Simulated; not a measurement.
# Charge state +2 of C_Sr in SrO (Fm-3m), part 2 of 2

Wanted: the geometry of C_Sr at charge +2 in SrO (Fm-3m), and the states that it brings. We take a cell of 54 host atoms with 1 Sr taken out and 1 C put in.

Plane-wave PAW DFT, r2SCAN; relaxation and single points of a defect supercell at fixed charge in a uniform background.

So far. Step 2 (Relaxation, r2SCAN): Among the atoms that came to bonding distance: O30–C27 1.26 Å (from 2.58); O34–C27 1.26 Å (from 2.58).

## (3) Levels and charges at this geometry

Level of this step: plane-wave PAW DFT, r2SCAN; single point of a charged defect supercell on the structure relaxed with r2SCAN; PAW set soft_1.

Defect states can disperse in a cell of this size, so the energy is taken again at a 2×2×2 shifted mesh, on the relaxed structure. This run also reports how far each state near the gap is spread, and the spin density at the nuclei.

The sampling is now a 2×2×2 shifted mesh.

Input file qp2_M2.point/input.yaml:

```yaml
crystal:
  checkpoint: "../qp2_M2.relax.run"
  host: checkpoint
total_charge: 2
basis:
  ecutwfc: 500
  xc_grid: 2
hamiltonian:
  xc: r2scan
  pseudopotentials: { kind: paw, paw: { folder: soft_1 } }
kpoints:
  mp_grid: { grid: [2, 2, 2], shift: [0.5, 0.5, 0.5] }
magnetization:
  spin_polarized: true
  initial_magnetization: 2
  spin_locking: { lock_magnetization: hard }
scf:
  occupations: { method: fermi_dirac, width: 0.01 }
  max_iter: 80
output:
  forces: true
  eigenvalues: true
  charged_corrections:
    epsilon: 3.86
    static_epsilon: 21.43
    defect_position: [0.5, 0.5, 0.5]
  eigenstates: { localisation: true }
  populations: true
  efg: {}
  band_densities: [{ bands: [v1, v1] }, { bands: [c1, c1] }]
  write_density: true
  write_potential: true
  volumetric_format: npy
checkpoint:
  read: "../qp2_M2.relax.run"
  write: "../qp2_M2.point.run"
  compress: false
  write_wavefunctions: false
  write_every: 100000
```

Launch:

```sh
> dft run input.yaml --threads 8 --pin off --max-ram 15073MiB --backend cpu --events-out ev --progress --plain --runs-dir out
```

Numbers of over 12 decimals in the logs are rounded to 6 here.

The program printed:

```text
[...]
crystal.checkpoint: the structure is that of <dir>, a `relax` run, at its step 18: its result, under r2scan at a charge of 2 e; 54 atoms read, 0 with a starting moment; crystal.structure_sha256 for this input is
Sr: output.efg is read without spin–orbit coupling, which moves field gradients at and beside such atoms by some per cent and up to a factor of two; PAW files take it under magnetization.noncollinear and magnetization.spin_orbit
[...]
Crystal: 54 atoms, lattice volume = 927.516 Å³
Basis set: ecut = 500 eV, 23505 PW (Γ), exchange–correlation on 160×160×160 points (8 copies of the dense FFT grid, shifted against one another)
Bands: 267, of which v1, the nominal top of the filled ones, is band 212 counted from 1 (211 counted from 0)
Symmetry: 1 space group operations
[...]
k-points: 4 of 8 (time reversal used)
[...]
Stability of the state it starts from, as read at its close in the collinear treatment: not read, because the mixer in use, unlike msr1, does not test its closes by its own steps (another_mixer); its run was given moments
Starting moments: Σ|m| = 2 μB on 54 of 54 sites; this step starts from the density that it was given
[...]
SCF iter  25: F=-108136.086339 eV  HF=-108136.086339 eV  |F-HF|=5.03e-9  |Δ(HF+E_count)|=  7.42e-10  Δρ=4.98e-7 (↑4.20e-7 ↓4.98e-7)  dr2=1.05e-8  dr2_τ=8.96e-11  dr2_m=2.66e-10  M=2.000 μB ∫|m|=2.255 μB  ethr=8.44e-12  ⟨swp⟩=8.4  Hψ=12338  notcnv=0
SCF 1 converged in 25 iterations: F = -108136.086339 eV  dr2 = 1.05e-8
[...]
this state was not tested for a lower state beside it, because the mixer in use, unlike msr1, does not test its closes by its own steps (another_mixer; see scf.mixing.algorithm and scf.lower_state_search)
SCF converged after 25 iterations
Magnetization: 2.0000 μB (213.0000 up, 211.0000 down)
Absolute magnetization: 2.2539 μB (∫|ρ↑−ρ↓|, with the PAW one-centre terms)
[...]
Per-site moments (μB) at R_I (Å): [(-0.000231294, 1.065512), (0.085390, 1.003903), (-0.000364995, 1.062438), [... 51 left out ...]
Free energy (F): -108136.086339 eV
[...]
Internal energy: -108136.078622 eV  (E = F + TS)
E sigma→0 (E₀):  -108136.082480 eV
Entropy (-TS):   -0.007717 eV (-0.143 meV/atom)
Fermi energy:    7.325120 (↑ 9.214685, ↓ 7.265020) eV
[...]
--- Forces (eV/Å), atoms counted from 1 ---
  atom   1  Sr    -0.02244670    -0.01287442    -0.01267764
  atom   2  O      0.04997727    -0.02345898    -0.01805898
  [... 24 atoms left out ...]
  atom  27  C     -0.00399959     0.02370721     0.01968517
  [... 2 atoms left out ...]
  atom  30  O     -0.00062149    -0.00439948    -0.02131491
  [... 3 atoms left out ...]
  atom  34  O     -0.00228211    -0.02275711    -0.00253813
  [... 1 atom left out ...]
  atom  36  O      0.00773351     0.00727193     0.00502145
  [... 2 atoms left out ...]
  atom  39  Sr    -0.01557486    -0.00094418    -0.00703819
  [... 3 atoms left out ...]
  atom  43  Sr    -0.01799259    -0.00427892     0.00088780
  [... 1 atom left out ...]
  atom  45  Sr    -0.00845897     0.00453695     0.00682149
  atom  46  O      0.00188186    -0.00987292    -0.01100162
  [... 1 atom left out ...]
  atom  48  O      0.01530486     0.00254988     0.00517195
  [... 3 atoms left out ...]
  atom  52  O      0.01457662     0.00444323    -0.00953719
  [... 2 atoms left out ...]
  max |Σ_I F_I| component: 7.55e-3 eV/Å
--- PAW observables at the nuclei: V_zz in 10²¹ V/m², potentials from the cell's mean, atoms counted from 1 ---
  [... 52 lines on atoms farther from the defect left out ...]
  atom  27  C  V_zz =    +5.069186   η = 0.4611   by run symmetry: allowed
            electrostatic potential = -411.982050 V   contact ρ = 868.016349 e/Å³   contact ρ_s (e/Å³): all electrons +4.271593, valence +4.543294
  [... 4 lines on atoms farther from the defect left out ...]
  atom  30  O  V_zz =   +10.042519   η = 0.9366   by run symmetry: allowed
[...]
atom  34  O  V_zz =   +10.042523   η = 0.9359   by run symmetry: allowed
[...]
atom  36  O  V_zz =    +5.754676   η = 0.0418   by run symmetry: allowed
[...]
atom  39  Sr V_zz =    +2.774360   η = 0.2064   by run symmetry: allowed
[...]
atom  43  Sr V_zz =    +2.783312   η = 0.2139   by run symmetry: allowed
[...]
atom  45  Sr V_zz =    +4.490296   η = 0.1311   by run symmetry: allowed
[...]
atom  46  O  V_zz =    +4.205738   η = 0.0387   by run symmetry: allowed
[...]
atom  48  O  V_zz =    +2.670308   η = 0.2279   by run symmetry: allowed
[...]
atom  52  O  V_zz =    +2.648005   η = 0.2308   by run symmetry: allowed
[...]
--- Charged-cell corrections in eV (Makov–Payne, q = +2.000 e, ε = 3.860 of the electrons, 21.430 with the ions) ---
[...]
E_corr1          = +2.209667  (monopole, q²α_M/2εL)
  F Makov-Payne    = n/a  (the rows are of the electrons' constant alone; dft place-levels tells what screens the charge)
[...]
--- Band table (eV; the first three rows and the last of 8) ---
[...]
[... further k-points left out ...]
--- Löwdin populations: 54 sites ---
  site symbol       q [e]    m [muB]
     0     Sr      8.3300    -0.0007
     1      O      7.3260     0.0899
  [... 24 atoms left out ...]
    26      C      3.5142     0.6489
  [... 2 atoms left out ...]
    29      O      6.5794     0.1081
  [... 3 atoms left out ...]
    33      O      6.5796     0.1082
  [... 1 atom left out ...]
    35      O      7.2392     0.2464
  [... 2 atoms left out ...]
    38     Sr      8.3198    -0.0027
  [... 3 atoms left out ...]
    42     Sr      8.3197    -0.0027
  [... 1 atom left out ...]
    44     Sr      8.3174    -0.0019
    45      O      7.2646     0.2011
  [... 1 atom left out ...]
    47      O      7.3033     0.1480
  [... 3 atoms left out ...]
    51      O      7.3038     0.1472
  [... 2 atoms left out ...]
  spilling = 0.017422 (of n_electrons = 424.000000)
--- Band densities, each state counted as filled ---
  window                                       electrons  max residual (eV)  cut levels
  bands: [v1, v1]                    1.000000 + 1.000000             1.3e-7           0
  bands: [c1, c1]                    1.000000 + 1.000000             1.2e-4           0
```

The job ended after 4.5 min (8 threads of Arm Neoverse V1, shared host; peak memory 10 GiB).

Under r2SCAN at a 2×2×2 shifted mesh the largest force component on this structure is 0.05 eV/Å.

From eigenstates.tsv, first k-point; energies on the run's zero. The participation number counts the atoms that a state is spread over, of 54; bands count from 0.

| spin | band | energy (eV) | occupation | participation | largest share on | share |
| --- | --- | --- | --- | --- | --- | --- |
| down | 205 | 7.144 | 1.00 | 19.7 | O48 | 0.10 |
| down | 206 | 7.172 | 1.00 | 17.7 | O54 | 0.12 |
| down | 207 | 7.179 | 1.00 | 22.1 | O54 | 0.08 |
| down | 208 | 7.236 | 0.95 | 7.2 | O52 | 0.25 |
| down | 209 | 7.241 | 0.91 | 14.3 | O54 | 0.15 |
| down | 210 | 7.258 | 0.67 | 20.8 | O10 | 0.09 |
| down | 211 | 7.306 | 0.02 | 9.6 | O36 | 0.20 |
| down | 212 | 9.913 | 0.00 | 3.5 | C27 | 0.49 |
| down | 213 | 11.634 | 0.00 | 37.4 | Sr5 | 0.06 |
| down | 214 | 11.662 | 0.00 | 20.4 | C27 | 0.17 |
| down | 215 | 11.712 | 0.00 | 45.6 | Sr19 | 0.04 |
| up | 207 | 7.100 | 1.00 | 20.6 | O8 | 0.08 |
| up | 208 | 7.136 | 1.00 | 13.6 | O10 | 0.15 |
| up | 209 | 7.138 | 1.00 | 20.0 | O54 | 0.07 |
| up | 210 | 7.204 | 1.00 | 12.6 | O54 | 0.16 |
| up | 211 | 7.209 | 1.00 | 17.0 | O54 | 0.11 |
| up | 212 | 7.381 | 1.00 | 5.6 | C27 | 0.35 |
| up | 213 | 11.044 | 0.00 | 3.3 | C27 | 0.49 |
| up | 214 | 11.583 | 0.00 | 27.9 | Sr5 | 0.08 |
| up | 215 | 11.711 | 0.00 | 45.6 | Sr19 | 0.04 |
| up | 216 | 11.720 | 0.00 | 45.3 | Sr53 | 0.04 |
| up | 217 | 11.772 | 0.00 | 46.0 | Sr9 | 0.04 |

Löwdin populations of the atoms near the centre, and their excess over far atoms of the same element, which can also hold differences between inequivalent host sites (the log counts sites from 0):

| atom | distance from the centre (Å) | electrons | excess |
| --- | --- | --- | --- |
| C27 | 0.88 | 3.514 | - |
| O30 | 1.83 | 6.579 | -0.774 |
| O34 | 1.83 | 6.580 | -0.773 |
| O46 | 2.79 | 7.265 | -0.088 |
| O36 | 2.80 | 7.239 | -0.114 |
| O48 | 2.81 | 7.303 | -0.050 |
| O52 | 2.82 | 7.304 | -0.049 |
| Sr45 | 3.49 | 8.317 | -0.006 |

The largest moments in the atoms' spheres: O36 0.23, C27 0.21, O46 0.19, O48 0.14, O52 0.14, O2 0.09 μB.

Isotropic hyperfine couplings from the contact spin densities (Fermi contact term with core polarisation, no dipolar part), the largest:

| atom | isotope | distance from the centre (Å) | contact spin density (e/Å³) | A (MHz) |
| --- | --- | --- | --- | --- |
| C27 | 13C | 0.88 | 4.27 | 355.8 |
| O34 | 17O | 1.83 | 0.898 | -40.4 |
| O30 | 17O | 1.83 | 0.898 | -40.3 |
| O36 | 17O | 2.80 | 0.284 | -12.8 |
| O46 | 17O | 2.79 | 0.243 | -10.9 |
| O48 | 17O | 2.81 | 0.143 | -6.4 |
| O52 | 17O | 2.82 | 0.142 | -6.4 |
| Sr9 | 87Sr | 3.91 | 0.395 | -5.7 |
| O2 | 17O | 7.67 | 0.0878 | -3.9 |
| Sr29 | 87Sr | 3.58 | -0.138 | 2.0 |

Spin density in the ac plane at fractional y = 0.500, through the centre, with atoms of Sr and C within 0.45 Å of it.

Ten even steps from '0' (-0.02 × 1e-1 e/Å³) to '9' (8.16 × 1e-1 e/Å³), each cell a mean:
```
0000000000000000000000000000000
0000000000000000000000000000000
0000000000000000000000000000000
0000000000000000000000000000000
0000000000000000000000000000000
0000000000000000000000000000000
0000000000000000000000000000000
0000000000000000000000000000000
0000000000000000000000000000000
0000000000000000000000000000000
0000000000001431000000000000000
0000000000001694100000000000000
0000000000000275200000000000000
0000000000000011100000000000000
0000000000000000000000000000000
0000000000000000000000000000000
0000000000000000000000000000000
0000000000000000000000000000000
0000000000000000000000000000000
0000000000000000000000000000000
0000000000000000000000000000000
0000000000000000000000000000000
0000000000000000000000000000000
0000000000000000000000000000000
```
Columns run along a (10.9 Å), rows up along c (10.9 Å). Atoms in or near the plane, at fractional coordinates: Sr at (0.17, 0.17), Sr at (0.14, 0.50), Sr at (0.16, 0.84), Sr at (0.51, 0.16), C at (0.42, 0.50), Sr at (0.50, 0.83), Sr at (0.83, 0.17), Sr at (0.82, 0.50), Sr at (0.83, 0.83).

Valence density in the ac plane at fractional y = 0.500, through the centre, with atoms of Sr and C within 0.45 Å of it. It is the smooth field of the valence electrons, not physical close to the nuclei.

Values in e/Å³, 13 rows by 16 columns, each cell a mean:
```
0.1 0.5 0.5 0.1 0.1 0.1 0.2 0.3 0.1 0.1 0.1 0.2 0.4 0.3 0.1 0.1
0.1 1.4 2.3 1.4 0.2 0.1 0.7 2.2 1.6 0.3 0.1 0.3 2.0 2.0 0.8 0.1
0.1 0.4 1.8 2.1 0.5 0.1 0.2 1.7 2.3 1.2 0.1 0.1 1.0 2.1 1.8 0.2
0.1 0.1 0.2 0.4 0.2 0.0 0.0 0.2 0.6 0.5 0.1 0.1 0.1 0.4 0.5 0.2
0.1 0.2 0.1 0.1 0.1 0.2 0.1 0.0 0.0 0.0 0.1 0.1 0.2 0.1 0.1 0.1
0.3 1.6 1.5 0.3 0.2 0.7 0.8 0.3 0.0 0.0 0.1 0.5 1.7 1.2 0.2 0.1
0.2 1.6 2.2 1.7 0.2 0.4 1.4 1.3 0.3 0.0 0.0 0.3 1.9 2.3 1.2 0.1
0.1 0.2 1.0 1.0 0.2 0.1 0.5 0.6 0.2 0.0 0.0 0.0 0.3 1.1 0.8 0.1
0.1 0.1 0.1 0.1 0.1 0.1 0.1 0.1 0.1 0.0 0.0 0.1 0.1 0.1 0.1 0.1
0.1 0.7 0.9 0.3 0.1 0.1 0.3 0.8 0.4 0.1 0.1 0.3 1.2 0.9 0.2 0.1
0.1 1.3 2.3 1.8 0.3 0.1 0.5 2.3 2.1 0.7 0.1 0.3 2.0 2.2 1.2 0.1
0.1 0.3 1.4 1.9 0.6 0.1 0.1 1.0 2.1 1.3 0.2 0.1 0.5 1.6 1.3 0.2
0.1 0.1 0.1 0.2 0.1 0.1 0.1 0.1 0.2 0.2 0.1 0.1 0.1 0.1 0.2 0.1
```
Columns run along a (10.9 Å), rows up along c (10.9 Å). Atoms in or near the plane, at fractional coordinates: Sr at (0.17, 0.17), Sr at (0.14, 0.50), Sr at (0.16, 0.84), Sr at (0.51, 0.16), C at (0.42, 0.50), Sr at (0.50, 0.83), Sr at (0.83, 0.17), Sr at (0.82, 0.50), Sr at (0.83, 0.83).

Electrostatic potential energy in the ac plane at fractional y = 0.500, through the centre, with atoms of Sr and C within 0.45 Å of it. With pseudopotentials it is smooth inside the atoms' cores, unlike the true potential.

Values in eV, 13 rows by 16 columns, each cell a mean:
```
   8   -1   -2    8   11   10    5    3    7   11   10    6    0    4   10   11
   7  -31 -110  -41    7    9   -5  -78  -55    3   10    3  -60  -89  -11    9
  10   -1  -68  -73   -2    9    5  -58 -114  -22    8    9  -22 -101  -51    5
  11   11    6    1    5   10   11    7   -5   -1    8   11    9    2   -1    6
   8    6    8   10   10   10   12   12   12   11   10    8    7    9   10   10
   2  -39  -42    1    9    1  -14    6   13   13   10   -2  -49  -32    5   10
   6  -49 -130  -48    5    2  -40  -29    9   13   12    3  -72 -128  -26    7
  10    5  -20  -16    4    9    4   -2    9   13   13   11    2  -24  -10    7
  10    9    9    9   10   10    9    9   11   13   12   10    8    9    9   10
   7   -7  -16    4   11   10    2  -10    0   10   10    2  -23  -14    8   11
   8  -25 -125  -66    4   10   -1  -89  -99   -8    9    3  -72 -127  -27    8
  10    5  -41  -59   -3   10    9  -21  -80  -25    7   10   -3  -49  -26    5
  10   10    8    5    7   10   11    9    5    4    8   11   10    8    7    9
```
Columns run along a (10.9 Å; values clipped at the 3rd and 97th percentile), rows up along c (10.9 Å). Atoms in or near the plane, at fractional coordinates: Sr at (0.17, 0.17), Sr at (0.14, 0.50), Sr at (0.16, 0.84), Sr at (0.51, 0.16), C at (0.42, 0.50), Sr at (0.50, 0.83), Sr at (0.83, 0.17), Sr at (0.82, 0.50), Sr at (0.83, 0.83).

From the caveats of place-levels on the r2SCAN run of this state at a 2×2×2 shifted mesh, each cut to its opening words:

- charge +2 (2 μB): it parts from the run at its places by a charge that spreads by about 1.8 Å along one vector (1.5 Å or more is wide), by the spins about the atoms, where the [...]
- charge +2 (2 μB): its alignment with the host at atomic sites is doubtful: the cell is too small to show whether the defect's potential has decayed: take a larger one
- charge +2 (2 μB): its moments are held at its close (magnetization.spin_locking), by a field of 0.060 eV a Bohr magneton, and its energy and levels are of the state that this [...]
- charge +2 (2 μB): flagged: stability check not made

## (4) Outcome

| Item | Value |
| --- | --- |
| charge | +2 |
| total moment | 2.00 μB, locked in the input |
| energy over the lowest state of this charge, uncorrected | 3.75 eV |
| energy gained in the first finished relaxation of this state as set up | 7.69 eV, from the randomly displaced start |
| largest displacement from the ideal sites | 0.89 Å |
| neighbours of C27 | O 1.26, O 1.26, O 2.92, O 2.94, Sr 3.02, Sr 3.37, Sr 3.38, Sr 3.38, Sr 3.38 Å |
| correction by place-levels, image charge and alignment (r2SCAN) | -0.19 eV |
| move of C27 off its site | 0.89 Å |
| states at the filling edge | filled in part |
| largest moment in an atom's sphere | 0.23 μB on O36; 1 other comes within a tenth of that |

In words: At charge +2 the cell relaxes by 7.69 eV from its start (a figure that depends in part on that start) in its first finished relaxation; after the last one (r2SCAN) atoms stand up to 0.89 Å from the ideal sites. place-levels (r2SCAN) holds charge +2 at 0 μB (lowest) and 2 μB (3.67 eV over the lowest), and puts (+2/+1) at 3.50 eV (no change of the lowest state) above the valence top, with a gap of 3.80 eV. Another run of this charge, with another spin or start, lies 3.75 eV lower under r2SCAN at a 2×2×2 shifted mesh, so this is not the ground state. The energy fell by 7.689 eV from the randomly displaced start; against the sites as typed, C27 ends farthest off, by 0.89 Å, once the mean shift is taken out. C27 ends 0.88 Å from where it was put, so the defect's name tells the start alone. Under r2SCAN at a 2×2×2 shifted mesh, some levels at the filling edge are filled in part, under a smearing of 0.01 eV. Keep in mind: r2SCAN makes the gap too small and tends to spread out bound carriers.

[Logs are printed without paths, hosts, clocks, repeated set-up lines and the standing remarks that a program may print on its own settings, such as how far it seeks lower states.]

[Hosts, paths, dates, database ids (printed as entryN), source tags and the programs' standing remarks are cut or masked in the printed files.]

[A defect's name tells the site on which it was built; relaxed atoms can leave that site.]

[For some hosts the program warned that the k-mesh of the response run may be too coarse for force constants and the static dielectric constant; such warnings are not shown here.]
